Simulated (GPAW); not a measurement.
**CsPbCl3: what the settings do to the optical spectrum**

Aim: to see which settings the spectrum of CsPbCl3 depends on, and what each costs.

Main program and level: GPAW 26.7.0; DFT, PBE, plane-wave PAW (GPAW data sets), scalar-relativistic, RPA, optical limit.

Most raw output is cut from this account.

## (1) The starting structure

The structure is cubic, space group Pm-3m (No. 221). Conventional cell: a = 5.605 Å, b = 5.605 Å, c = 5.605 Å, α = 90.00°, β = 90.00°, γ = 90.00°. Nearest to Pb lie 6 Cl at 2.80 Å. Cs has 12 Cl at 3.96 Å nearest. Nearest to Cl lie 2 Pb at 2.80 Å and 4 Cs at 3.96 Å. Farther neighbours and most contacts between anions are not listed.

Coordinates:

```xyz
5
Lattice="5.6050 0.0000 0.0000 0.0000 5.6050 0.0000 0.0000 0.0000 5.6050" Properties=species:S:1:pos:R:3 pbc="T T T"
Pb    2.8025    2.8025    2.8025
Cs    0.0000    0.0000    0.0000
Cl    2.8025    0.0000    2.8025
Cl    0.0000    2.8025    2.8025
Cl    2.8025    2.8025    0.0000
```

## (2) Bands for the response

The response needs many more empty bands than the density does.

This step: DFT, PBE, plane-wave PAW (GPAW data sets), scalar-relativistic, bands at fixed density (GPAW 26.7.0).

Contents of nscf.py:

```python
from ase.dft.bandgap import bandgap
from gpaw import GPAW, FermiDirac

calc = GPAW('gs.gpw').fixed_density(kpts={'size': (6, 6, 6), 'gamma': True}, nbands=151, convergence={'bands': 145},
                                    occupations=FermiDirac(0.001), txt='nscf.txt')
print('gap (eV)', bandgap(calc, output=None)[0])
print('direct gap (eV)', bandgap(calc, direct=True, output=None)[0])
print('top band over the Fermi level (eV)', min(calc.get_eigenvalues(kpt=k)[144] for k in range(len(calc.get_ibz_k_points()))) - calc.get_fermi_level())
calc.write('full.gpw', mode='all')
```

Run with:

```bash
OMP_NUM_THREADS=1 python nscf.py
```

The job ended after 14 min (1 thread of Arm Neoverse V1, shared host; peak memory 0.45 GiB).

Read-outs, printed or worked out from the files:

```
gap on the k-mesh      : 1.866 eV
direct gap on the mesh : 1.866 eV
```

## (3) Dielectric function, RPA

Transitions between filled and empty bands, summed over the zone, give the optical response, so mesh, band count and broadening shape it.

The induced potential is part of this response.

This step: DFT, PBE, plane-wave PAW (GPAW data sets), scalar-relativistic, RPA, optical limit (GPAW 26.7.0).

Contents of df.py:

```python
from gpaw.response.df import DielectricFunction

df = DielectricFunction('full.gpw', frequencies={'type': 'nonlinear', 'domega0': 0.03, 'omega2': 8},
                        ecut=50,
                        eta=0.15,
                        nbands=145,
                        txt='df.txt')
for direction in ['x']:
    df.get_dielectric_function(xc='RPA', direction=direction, filename=f'df_{direction}.csv')
```

Run with:

```bash
OMP_NUM_THREADS=1 python df.py
```

Run time: 74 s. Hardware: 1 thread; peak memory 0.79 GiB.

Numbers from this step:

| Item | Value |
| --- | --- |
| electronic dielectric constant ε∞, mean over x, y and z (by symmetry where fewer were run) | 3.931 |
| main peak of Im epsilon, first axis | 3.621 eV |

The Im ε, E ∥ x has structure finer than the step of the table below, so its rows give means over 0.5 eV, whole bins alone (the curve runs from 0 to 14.0 eV). Peaks (eV: height): 2.43: 1.97, 3.02: 3.20, 3.64: 3.74, 4.42: 3.18, 8.03: 2.14, 11.18: 1.91.

Values under the direct gap are tails of Lorentzian lines. The Im ε, E ∥ x by photon energy; means over each step:

photon energy (eV), Im ε, E ∥ x and a bar:
```
      0.5       0.03 
      1.0       0.07 
      1.5       0.23 ##
      2.0       0.69 #######
      2.5       1.45 ###############
      3.0       2.39 #########################
      3.5       2.84 #############################
      4.0       2.50 ##########################
      4.5       2.91 ##############################
      5.0       2.77 #############################
      5.5       2.72 ############################
      6.0       2.34 ########################
      6.5       1.94 ####################
      7.0       1.94 ####################
      7.5       1.49 ###############
      8.0       2.02 #####################
      8.5       1.93 ####################
      9.0       1.61 ################
      9.5       1.18 ############
     10.0       1.04 ###########
     10.5       1.19 ############
     11.0       1.60 ################
     11.5       1.48 ###############
     12.0       1.22 ############
     12.5       1.19 ############
     13.0       1.33 ##############
     13.5       1.40 ##############
```

## (4) Scissors of 0.4 eV

A scissors shift moves all empty bands up rigidly, as a cheap stand-in for the quasiparticle correction.

Edit df.py of step 3 so:

```diff
@@ -6,2 +6,3 @@
                         nbands=145,
+                        eshift=0.4,
                         txt='df.txt')
```

Run with:

```bash
OMP_NUM_THREADS=1 python df.py
```

It took 73 s on 1 thread; peak memory 0.79 GiB.

Numbers from this step:

| Item | Value |
| --- | --- |
| electronic dielectric constant ε∞, mean over x, y and z (by symmetry where fewer were run) | 3.720 |
| main peak of Im epsilon, first axis | 4.023 eV |

The Im ε has structure finer than the step of the table below, so its rows give means over 0.5 eV, whole bins alone (the curve runs from 0 to 14.0 eV). Peaks (eV: height): base run 2.43: 1.97, 3.02: 3.20, 3.64: 3.74, 4.42: 3.18, 8.03: 2.14, 11.18: 1.91; scissors of 0.4 eV 2.86: 1.95, 3.43: 3.22, 4.02: 3.74, 4.84: 3.19, 8.39: 2.14, 11.63: 1.94.

The runs together. Im ε against photon energy; means over each step:

| photon energy (eV) | base run | scissors of 0.4 eV |
| --- | --- | --- |
| 0.5 | 0.0270 | 0.0183 |
| 1.0 | 0.0689 | 0.0426 |
| 1.5 | 0.228 | 0.0894 |
| 2.0 | 0.686 | 0.341 |
| 2.5 | 1.45 | 0.805 |
| 3.0 | 2.39 | 1.50 |
| 3.5 | 2.84 | 2.54 |
| 4.0 | 2.50 | 3.01 |
| 4.5 | 2.91 | 2.53 |
| 5.0 | 2.77 | 2.83 |
| 5.5 | 2.72 | 2.76 |
| 6.0 | 2.34 | 2.75 |
| 6.5 | 1.94 | 2.18 |
| 7.0 | 1.94 | 1.95 |
| 7.5 | 1.49 | 1.87 |
| 8.0 | 2.02 | 1.53 |
| 8.5 | 1.93 | 2.06 |
| 9.0 | 1.61 | 1.89 |
| 9.5 | 1.18 | 1.52 |
| 10.0 | 1.04 | 1.13 |
| 10.5 | 1.19 | 1.05 |
| 11.0 | 1.60 | 1.24 |
| 11.5 | 1.48 | 1.71 |
| 12.0 | 1.22 | 1.36 |
| 12.5 | 1.19 | 1.22 |
| 13.0 | 1.33 | 1.21 |
| 13.5 | 1.40 | 1.36 |

ε∞ goes from 3.93 to 3.72 and the main peak goes from 3.62 to 4.02 eV, at about the same cost with the bands' step included (this step alone took 73 s, against 74 s).

## (5) Scissors of 0.8 eV

Edit df.py of step 4 so:

```diff
@@ -6,3 +6,3 @@
                         nbands=145,
-                        eshift=0.4,
+                        eshift=0.8,
                         txt='df.txt')
```

Run with:

```bash
OMP_NUM_THREADS=1 python df.py
```

Wall time 74 s (1 thread); peak memory 0.79 GiB.

Numbers from this step:

- electronic dielectric constant ε∞, mean over x, y and z (by symmetry where fewer were run): 3.545
- main peak of Im epsilon, first axis: 4.424 eV

The Im ε has structure finer than the step of the table below, so its rows give means over 0.5 eV, whole bins alone (the curve runs from 0 to 14.0 eV). Peaks (eV: height): base run 2.43: 1.97, 3.02: 3.20, 3.64: 3.74, 4.42: 3.18, 8.03: 2.14, 11.18: 1.91; scissors of 0.8 eV 3.26: 1.95, 3.85: 3.24, 4.42: 3.74, 5.22: 3.19, 8.83: 2.15, 12.02: 1.94.

The runs together. The Im ε by photon energy; means over each step:

| photon energy (eV) | base run | scissors of 0.8 eV |
| --- | --- | --- |
| 0.5 | 0.0270 | 0.0133 |
| 1.0 | 0.0689 | 0.0295 |
| 1.5 | 0.228 | 0.0545 |
| 2.0 | 0.686 | 0.111 |
| 2.5 | 1.45 | 0.467 |
| 3.0 | 2.39 | 1.02 |
| 3.5 | 2.84 | 1.58 |
| 4.0 | 2.50 | 2.55 |
| 4.5 | 2.91 | 3.06 |
| 5.0 | 2.77 | 2.69 |
| 5.5 | 2.72 | 2.74 |
| 6.0 | 2.34 | 2.74 |
| 6.5 | 1.94 | 2.73 |
| 7.0 | 1.94 | 2.09 |
| 7.5 | 1.49 | 1.96 |
| 8.0 | 2.02 | 1.77 |
| 8.5 | 1.93 | 1.65 |
| 9.0 | 1.61 | 2.05 |
| 9.5 | 1.18 | 1.83 |
| 10.0 | 1.04 | 1.43 |
| 10.5 | 1.19 | 1.10 |
| 11.0 | 1.60 | 1.07 |
| 11.5 | 1.48 | 1.31 |
| 12.0 | 1.22 | 1.75 |
| 12.5 | 1.19 | 1.28 |
| 13.0 | 1.33 | 1.22 |
| 13.5 | 1.40 | 1.24 |

ε∞ goes from 3.93 to 3.54 and the main peak goes from 3.62 to 4.42 eV, at about the same cost with the bands' step included (this step alone took 74 s, against 74 s).

## (6) Scissors of 1.2 eV

Edit df.py of step 5 so:

```diff
@@ -6,3 +6,3 @@
                         nbands=145,
-                        eshift=0.8,
+                        eshift=1.2,
                         txt='df.txt')
```

Run with:

```bash
OMP_NUM_THREADS=1 python df.py
```

Wall time 72 s (1 thread); peak memory 0.79 GiB.

Numbers from this step:

| Quantity | Value |
| --- | --- |
| electronic dielectric constant ε∞, mean over x, y and z (by symmetry where fewer were run) | 3.395 |
| main peak of Im epsilon, first axis | 4.822 eV |

The Im ε has structure finer than the step of the table below, so its rows give means over 0.25 eV, whole bins alone (the curve runs from 0 to 14.0 eV). Peaks (eV: height): base run 2.432: 1.97, 3.018: 3.20, 3.636: 3.74, 4.425: 3.18, 8.026: 2.14, 11.177: 1.91; scissors of 1.2 eV 3.636: 1.99, 4.245: 3.25, 4.840: 3.74, 5.615: 3.19, 9.218: 2.15, 12.423: 1.95.

The runs together. Table of Im ε by photon energy; means over each step:

| photon energy (eV) | base run | scissors of 1.2 eV |
| --- | --- | --- |
| 0.25 | 0.0127 | 0.00494 |
| 0.50 | 0.0266 | 0.0101 |
| 0.75 | 0.0436 | 0.0156 |
| 1.00 | 0.0671 | 0.0217 |
| 1.25 | 0.106 | 0.0289 |
| 1.50 | 0.197 | 0.0376 |
| 1.75 | 0.537 | 0.0488 |
| 2.00 | 0.663 | 0.0643 |
| 2.25 | 1.02 | 0.0879 |
| 2.50 | 1.67 | 0.131 |
| 2.75 | 1.34 | 0.247 |
| 3.00 | 2.80 | 0.634 |
| 3.25 | 2.29 | 0.653 |
| 3.50 | 2.88 | 1.27 |
| 3.75 | 3.18 | 1.56 |
| 4.00 | 2.16 | 1.55 |
| 4.25 | 2.95 | 2.91 |
| 4.50 | 2.95 | 2.21 |
| 4.75 | 2.65 | 3.19 |
| 5.00 | 2.78 | 2.96 |
| 5.25 | 2.72 | 2.20 |
| 5.50 | 2.68 | 3.09 |
| 5.75 | 2.81 | 2.85 |
| 6.00 | 2.29 | 2.69 |
| 6.25 | 2.01 | 2.82 |
| 6.50 | 1.93 | 2.67 |
| 6.75 | 1.97 | 2.74 |
| 7.00 | 1.98 | 2.74 |
| 7.25 | 1.71 | 2.23 |
| 7.50 | 1.40 | 1.99 |
| 7.75 | 1.70 | 1.93 |
| 8.00 | 2.10 | 1.99 |
| 8.25 | 2.01 | 1.96 |
| 8.50 | 1.96 | 1.63 |
| 8.75 | 1.78 | 1.42 |
| 9.00 | 1.64 | 1.82 |
| 9.25 | 1.35 | 2.11 |
| 9.50 | 1.18 | 2.00 |
| 9.75 | 1.06 | 1.95 |
| 10.00 | 1.05 | 1.75 |
| 10.25 | 1.05 | 1.61 |
| 10.50 | 1.21 | 1.30 |
| 10.75 | 1.31 | 1.17 |
| 11.00 | 1.60 | 1.05 |
| 11.25 | 1.84 | 1.06 |
| 11.50 | 1.44 | 1.07 |
| 11.75 | 1.23 | 1.25 |
| 12.00 | 1.22 | 1.35 |
| 12.25 | 1.21 | 1.70 |
| 12.50 | 1.18 | 1.81 |
| 12.75 | 1.25 | 1.38 |
| 13.00 | 1.33 | 1.23 |
| 13.25 | 1.40 | 1.24 |
| 13.50 | 1.42 | 1.21 |
| 13.75 | 1.28 | 1.20 |

ε∞ goes from 3.93 to 3.40 and the main peak goes from 3.62 to 4.82 eV, at about the same cost with the bands' step included (this step alone took 72 s, against 74 s).

## (7) Scissors of 1.6 eV

The gap is opened by hand; the transitions move up and the static response falls.

Edit df.py of step 6 so:

```diff
@@ -6,3 +6,3 @@
                         nbands=145,
-                        eshift=1.2,
+                        eshift=1.6,
                         txt='df.txt')
```

Run with:

```bash
OMP_NUM_THREADS=1 python df.py
```

It took 72 s on 1 thread; peak memory 0.79 GiB.

This step gave:

```
electronic dielectric constant ε∞, mean over x, y and z (by symmetry where fewer were run) : 3.267
main peak of Im epsilon, first axis                                                        : 5.225 eV
```

The Im ε has structure finer than the step of the table below, so its rows give means over 0.5 eV, whole bins alone (the curve runs from 0 to 14.0 eV). Peaks (eV: height): base run 2.43: 1.97, 3.02: 3.20, 3.64: 3.74, 4.42: 3.18, 8.03: 2.14, 11.18: 1.91; scissors of 1.6 eV 4.02: 1.95, 4.65: 3.23, 5.22: 3.74, 6.02: 3.19, 9.62: 2.15, 12.83: 1.94.

The runs together. Table of Im ε by photon energy; means over each step:

| photon energy (eV) | base run | scissors of 1.6 eV |
| --- | --- | --- |
| 0.5 | 0.0270 | 0.00792 |
| 1.0 | 0.0689 | 0.0169 |
| 1.5 | 0.228 | 0.0282 |
| 2.0 | 0.686 | 0.0451 |
| 2.5 | 1.45 | 0.0762 |
| 3.0 | 2.39 | 0.178 |
| 3.5 | 2.84 | 0.631 |
| 4.0 | 2.50 | 1.39 |
| 4.5 | 2.91 | 2.17 |
| 5.0 | 2.77 | 2.65 |
| 5.5 | 2.72 | 2.64 |
| 6.0 | 2.34 | 2.98 |
| 6.5 | 1.94 | 2.75 |
| 7.0 | 1.94 | 2.71 |
| 7.5 | 1.49 | 2.53 |
| 8.0 | 2.02 | 1.97 |
| 8.5 | 1.93 | 1.98 |
| 9.0 | 1.61 | 1.55 |
| 9.5 | 1.18 | 1.94 |
| 10.0 | 1.04 | 1.99 |
| 10.5 | 1.19 | 1.70 |
| 11.0 | 1.60 | 1.26 |
| 11.5 | 1.48 | 1.06 |
| 12.0 | 1.22 | 1.15 |
| 12.5 | 1.19 | 1.50 |
| 13.0 | 1.33 | 1.63 |
| 13.5 | 1.40 | 1.24 |

ε∞ goes from 3.93 to 3.27 and the main peak goes from 3.62 to 5.22 eV, at about the same cost with the bands' step included (this step alone took 72 s, against 74 s).

## (8) Scissors of 2 eV

Edit df.py of step 7 so:

```diff
@@ -6,3 +6,3 @@
                         nbands=145,
-                        eshift=1.6,
+                        eshift=2.0,
                         txt='df.txt')
```

Run with:

```bash
OMP_NUM_THREADS=1 python df.py
```

It took 72 s on 1 thread; peak memory 0.79 GiB.

Read-outs, printed or worked out from the files:

| Property | Result |
| --- | --- |
| electronic dielectric constant ε∞, mean over x, y and z (by symmetry where fewer were run) | 3.154 |
| main peak of Im epsilon, first axis | 5.624 eV |

The Im ε has structure finer than the step of the table below, so its rows give means over 0.5 eV, whole bins alone (the curve runs from 0 to 14.0 eV). Peaks (eV: height): base run 2.43: 1.97, 3.02: 3.20, 3.64: 3.74, 4.42: 3.18, 8.03: 2.14, 11.18: 1.91; scissors of 2 eV 4.42: 1.95, 5.03: 3.23, 5.61: 3.74, 6.44: 3.21, 10.03: 2.16, 13.25: 1.93.

The runs together. The Im ε by photon energy; means over each step:

| photon energy (eV) | base run | scissors of 2 eV |
| --- | --- | --- |
| 0.5 | 0.0270 | 0.00636 |
| 1.0 | 0.0689 | 0.0134 |
| 1.5 | 0.228 | 0.0219 |
| 2.0 | 0.686 | 0.0335 |
| 2.5 | 1.45 | 0.0517 |
| 3.0 | 2.39 | 0.0882 |
| 3.5 | 2.84 | 0.245 |
| 4.0 | 2.50 | 0.702 |
| 4.5 | 2.91 | 1.47 |
| 5.0 | 2.77 | 2.41 |
| 5.5 | 2.72 | 2.86 |
| 6.0 | 2.34 | 2.53 |
| 6.5 | 1.94 | 2.93 |
| 7.0 | 1.94 | 2.79 |
| 7.5 | 1.49 | 2.73 |
| 8.0 | 2.02 | 2.35 |
| 8.5 | 1.93 | 1.96 |
| 9.0 | 1.61 | 1.95 |
| 9.5 | 1.18 | 1.50 |
| 10.0 | 1.04 | 2.03 |
| 10.5 | 1.19 | 1.95 |
| 11.0 | 1.60 | 1.63 |
| 11.5 | 1.48 | 1.19 |
| 12.0 | 1.22 | 1.06 |
| 12.5 | 1.19 | 1.20 |
| 13.0 | 1.33 | 1.62 |
| 13.5 | 1.40 | 1.50 |

ε∞ goes from 3.93 to 3.15 and the main peak goes from 3.62 to 5.62 eV, at about the same cost with the bands' step included (this step alone took 72 s, against 74 s).

## (9) Runs side by side

Times include the step that made the bands; memory is that of the last step alone.

Times are for 1 thread of Arm Neoverse V1, shared host. Results by setting:

| no. | run | electronic dielectric constant ε∞, mean over x, y and z (by symmetry where fewer were run) | main peak of Im epsilon, first axis (eV) | time | memory (GiB) |
| --- | --- | --- | --- | --- | --- |
| 1 | dielectric function, RPA | 3.931 | 3.621 | 16 min | 0.79 |
| 2 | scissors of 0.4 eV | 3.720 | 4.023 | 16 min | 0.79 |
| 3 | scissors of 0.8 eV | 3.545 | 4.424 | 16 min | 0.79 |
| 4 | scissors of 1.2 eV | 3.395 | 4.822 | 16 min | 0.79 |
| 5 | scissors of 1.6 eV | 3.267 | 5.225 | 16 min | 0.79 |
| 6 | scissors of 2 eV | 3.154 | 5.624 | 16 min | 0.79 |

## (10) Results

| Property | Result |
| --- | --- |
| electronic dielectric constant ε∞, mean over x, y and z (by symmetry where fewer were run) (RPA) | 3.93 |
| main peak of Im epsilon, first axis | 3.62 eV |

**Reading.** ε∞ moves most in “scissors of 2 eV” (-20 %), “scissors of 1.6 eV” (-17 %) and “scissors of 1.2 eV” (-14 %). On the mesh the gap is 1.87 eV and the least direct gap 1.87 eV. Across the runs of step 9 the electronic dielectric constant ε∞, mean over x, y and z (by symmetry where fewer were run) runs from 3.15 (scissors of 2 eV) to 3.93 (dielectric function, RPA). Excitons and phonon-assisted transitions are missing; PBE gaps are as a rule too small, which pulls the onset down and ε∞ up, while the missing spin-orbit coupling works the other way with such heavy atoms. Spin-orbit coupling is left out although heavy atoms are present. The sum runs over mesh points, so small or evenly spaced maxima can still be ripples of the mesh.

[Machine, clock and banner lines and Python warnings are left out of the logs.]

[Logs are printed without paths, hosts, clocks, repeated set-up lines and the standing remarks that a program may print on its own settings, such as how far it seeks lower states.]

[Hosts, paths, dates, database ids (printed as entryN), source tags and the programs' standing remarks are cut or masked in the printed files.]
